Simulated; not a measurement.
# One crystal, many levels of theory: LiBH4 (Ama2), part 3 of 3

Aim: the gap of LiBH4 (Ama2) at several levels of theory on one structure, with the time that each takes.

Density functionals, hybrids and G0W0, plane waves, PAW. Known limits of the many-body steps: finite bands, screening cutoff and k mesh; no spin-orbit coupling in G0W0.

So far. Step 10 (G0W0@HSE06, 2×4×4 mesh, 419 empty bands, screening to …): Over 11 of 14 irreducible mesh points the G0W0 gap is 8.667 eV, from k = (0.000, 0.000, 0.250) to k = (0.000, -0.500, -0.500). The HSE06 gap of this run on the mesh is 6.607 eV. The two states that bound the G0W0 gap lie that far apart at the start, so the correction of the gap is 8.667 − 6.607 = +2.060 eV.

In doubt: masses and optical values from hybrid runs of this build are listed as unsure (steps 10, 11), which bears on the screening that GW takes from such a start.

## Step 12: The ladder

Each gap is the least one over the points named; times are wall times on shared hosts, not benchmarks. A G0W0 time includes the run's own self-consistent start. Runs with listed points see these and the mesh alone, so an edge that moves elsewhere is missed. Rows marked * are further runs, not shown as steps, whose inputs differ from the G0W0 step on the same start in the columns given; solver thresholds can differ too. Symmetry makes (0.000, 0.500, -0.500) and (0.000, -0.500, -0.500) one point.

```
     level   mesh       files, cutoff  bands summed, screening                            points  gap (eV)            valence top        conduction bottom  least direct gap (eV)   time
       LDA  4×6×6  soft_2 PAW, 420 eV                        -            mesh and listed points     4.958  (0.000, 0.000, 0.333)   (0.000, 0.500, -0.500)                  5.804  2.6 s
    PBEsol  4×6×6  soft_2 PAW, 420 eV                        -            mesh and listed points     5.156  (0.000, 0.000, 0.333)   (0.000, 0.500, -0.500)                  5.982  2.4 s
       PBE  4×6×6  soft_2 PAW, 420 eV                        -                     mesh and path     5.408  (0.000, 0.000, 0.333)   (0.000, 0.500, -0.500)                  6.205  3.2 s
    r2SCAN  4×6×6  soft_2 PAW, 500 eV                        -            mesh and listed points     5.793  (0.000, 0.000, 0.333)   (0.000, 0.500, -0.500)                  6.621  2.7 s
     HSE06  2×4×4  soft_2 PAW, 420 eV                        -            mesh and listed points     6.597  (0.000, 0.000, 0.333)   (0.000, 0.500, -0.500)                  7.471   12 s
      PBE0  2×4×4  soft_2 PAW, 420 eV                        -            mesh and listed points     7.335  (0.000, 0.000, 0.333)   (0.000, 0.500, -0.500)                  8.218   21 s
  DDH-PBE0  2×4×4  soft_2 PAW, 420 eV                        -            mesh and listed points     8.406  (0.000, 0.000, 0.333)   (0.000, 0.500, -0.500)                  9.334   13 s
 G0W0@PBE*  2×4×4  soft_2 PAW, 420 eV                78, 45 eV  11 of 14 irreducible mesh points     7.652  (0.000, 0.000, 0.250)  (0.000, -0.500, -0.500)                  8.611  9.1 s
 G0W0@PBE*  2×4×4  soft_2 PAW, 420 eV               204, 90 eV  11 of 14 irreducible mesh points     7.911  (0.000, 0.000, 0.250)  (0.000, -0.500, -0.500)                  8.824   12 s
  G0W0@PBE  2×4×4  soft_2 PAW, 420 eV              429, 150 eV  11 of 14 irreducible mesh points     8.097  (0.000, 0.000, 0.250)  (0.000, -0.500, -0.500)                  8.982   12 s
G0W0@HSE06  2×4×4  soft_2 PAW, 420 eV              429, 150 eV  11 of 14 irreducible mesh points     8.667  (0.000, 0.000, 0.250)  (0.000, -0.500, -0.500)                  9.585   43 s
 G0W0@PBE0  2×4×4  soft_2 PAW, 420 eV              429, 150 eV  11 of 14 irreducible mesh points     8.883  (0.000, 0.000, 0.250)  (0.000, -0.500, -0.500)                  9.813   30 s
```

## Step 13: What came out

* LDA, over mesh and listed points: 4.958 eV
* PBEsol, over mesh and listed points: 5.156 eV
* PBE, over mesh and path: 5.408 eV
* r2SCAN, over mesh and listed points: 5.793 eV
* HSE06, over mesh and listed points: 6.597 eV
* PBE0, over mesh and listed points: 7.335 eV
* DDH-PBE0, over mesh and listed points: 8.406 eV
* G0W0@PBE (429 bands, 2×4×4), over 11 of 14 irreducible mesh points: 8.097 eV
* G0W0@HSE06, over 11 of 14 irreducible mesh points: 8.667 eV
* G0W0@PBE0, over 11 of 14 irreducible mesh points: 8.883 eV
* known limits: finite bands, screening cutoff and k mesh; no spin-orbit coupling in G0W0

In words: The rows run from 4.958 eV (LDA) to 8.883 eV (G0W0@PBE0). They differ in mesh, plane-wave cutoff, bands and screening cutoff of G0W0 and the points over which the gap was sought as well as in level, so only pairs that share these are like for like. PBEsol against LDA: 5.156 − 4.958 = +0.198 eV, with the same mesh, files and cutoff, and both edges at the same k points. PBE against PBEsol: 5.408 − 5.156 = +0.252 eV, with the same mesh, files and cutoff, and both edges at the same k points. PBE0 against HSE06: 7.335 − 6.597 = +0.738 eV, with the same mesh, files and cutoff, and both edges at the same k points. DDH-PBE0 against PBE0: 8.406 − 7.335 = +1.071 eV, with the same mesh, files and cutoff, and both edges at the same k points. G0W0@HSE06 against G0W0@PBE with 429 bands: 8.667 − 8.097 = +0.570 eV, with the same mesh, files and cutoffs, and both edges at the same k points. G0W0@PBE0 against G0W0@HSE06 with 429 bands: 8.883 − 8.667 = +0.216 eV, with the same mesh, files and cutoffs, and both edges at the same k points. The dielectric-dependent hybrid took 0.387 of exact exchange, against 0.25 in PBE0. G0W0@PBE (429 bands, 2×4×4) moves the gap of its own start on the mesh by 8.097 − 5.416 = +2.681 eV, between the same two levels. Over mesh and path, PBE puts the valence top at k = (0.000, 0.000, 0.333), where no G0W0 correction was computed. The G0W0 gap over the whole zone is therefore not known from this run; at its settings it can only be equal to or under the 8.097 eV found, and no correction is carried over from another point. For the start itself the gap is 5.408 eV over mesh and path and 5.416 eV on the mesh of the G0W0 run, in runs that differ in mesh (4×6×6 and 2×4×4). G0W0@HSE06 moves the gap of its own start on the mesh by 8.667 − 6.607 = +2.060 eV, between the same two levels. Over mesh and listed points, HSE06 puts the valence top at k = (0.000, 0.000, 0.333), where no G0W0 correction was computed. The G0W0 gap over the whole zone is therefore not known from this run; at its settings it can only be equal to or under the 8.667 eV found, and no correction is carried over from another point. For the start itself the gap is 6.597 eV over mesh and listed points and 6.607 eV on the mesh of the G0W0 run. G0W0@PBE0 moves the gap of its own start on the mesh by 8.883 − 7.344 = +1.539 eV, between the same two levels. Over mesh and listed points, PBE0 puts the valence top at k = (0.000, 0.000, 0.333), where no G0W0 correction was computed. The G0W0 gap over the whole zone is therefore not known from this run; at its settings it can only be equal to or under the 8.883 eV found, and no correction is carried over from another point. For the start itself the gap is 7.335 eV over mesh and listed points and 7.344 eV on the mesh of the G0W0 run. For G0W0@PBE: from 78 bands and 45 eV to 429 bands and 150 eV the gap moves by 8.097 − 7.652 = +0.445 eV (rung by rung 7.652, 7.911, 8.097 eV); bands and screening cutoff rise together, so their parts are not told apart. A line in one over the bands through the two highest rungs gives 8.097 + (8.097 − 7.911) × 204 / (429 − 204) = 8.266 eV, and through the pair below 7.911 + (7.911 − 7.652) × 78 / (204 − 78) = 8.071 eV. The two differ by 0.195 eV, not under the 0.030 eV asked, so the law does not hold well over these rungs and the limit is not known. The other G0W0 rows are shown at one basis each (429 bands), so their distance from the limit is not known here. The G0W0 runs are scalar-relativistic. No pair of G0W0 runs that differ in the mesh alone is shown (2×4×4 is a supercell whose nearest images lie 13 Å apart), so the error from the mesh is not known here. G0W0@PBE runs of this series with other atomic data on the same mesh, not shown as steps, give 8.157 eV (hard PAW, 800 eV, 631 bands, screening to 195 eV); where bands and cutoffs differ too, the part of the files is not isolated.

Wall times in the study that this comes from, which may hold more runs than are used here (LiBH4, 12 atoms), all on 1 × NVIDIA H100 80GB HBM3 (shared by up to 3 runs) with 3 threads of AMD EPYC 7R13 (Zen 3), shared host:

| run | level | k-mesh | cutoff | empty bands | screening cutoff | frequencies | wall time |
| --- | --- | --- | --- | --- | --- | --- | --- |
| SCF and bands | PBE | 4×6×6 | 420 eV | – | – | – | 3.2 s |
| G0W0 | PBE | 2×4×4 | 420 eV | 419 | 150 eV | contour deformation | 12 s |
| SCF and bands | HSE06 | 2×4×4 | 420 eV | – | – | – | 12 s |
| SCF and bands | r2SCAN | 4×6×6 | 500 eV | – | – | – | 2.7 s |
| G0W0 | PBE | 2×4×4 | 420 eV | 68 | 45 eV | contour deformation | 9.1 s |
| G0W0 | PBE | 2×4×4 | 420 eV | 194 | 90 eV | contour deformation | 12 s |
| G0W0 | HSE06 | 2×4×4 | 420 eV | 419 | 150 eV | contour deformation | 43 s |
| G0W0 | PBE | 2×4×4 | 800 eV | 621 | 195 eV | contour deformation | 18 s |
| SCF and bands | PBE0 | 2×4×4 | 420 eV | – | – | – | 21 s |
| SCF and bands | LDA | 4×6×6 | 420 eV | – | – | – | 2.6 s |
| SCF and bands | PBEsol | 4×6×6 | 420 eV | – | – | – | 2.4 s |
| G0W0 | PBE0 | 2×4×4 | 420 eV | 419 | 150 eV | contour deformation | 30 s |
| SCF and bands | dielectric-dependent PBE0 | 2×4×4 | 420 eV | – | – | – | 13 s |

[Paths, hosts, dates, memory and timing lines, banners, echoed tables and standing remarks are left out of the program output.]

[Logs are printed without paths, hosts, clocks, repeated set-up lines and the standing remarks that a program may print on its own settings, such as how far it seeks lower states.]

[Runs of the session that timed out or met a known fault of the program may be left out.]

[Cells called generated may have been cut or substituted from an entry of the Crystallography Open Database or the Materials Project.]

[Hosts, paths, dates, database ids (printed as entryN), source tags and the programs' standing remarks are cut or masked in the printed files.]

[Where an RPA ε∞ is given, it is that of the G0W0 mesh and is not shown converged in it. Names of k-points follow the symmetry that the program found, which can be lower than the space group named. Band edges on a path are those of the sampled points; other points can move an edge, and change direct to indirect where valleys lie close.]

[Hybrid gaps are those of their k-mesh and are not shown converged in it.]
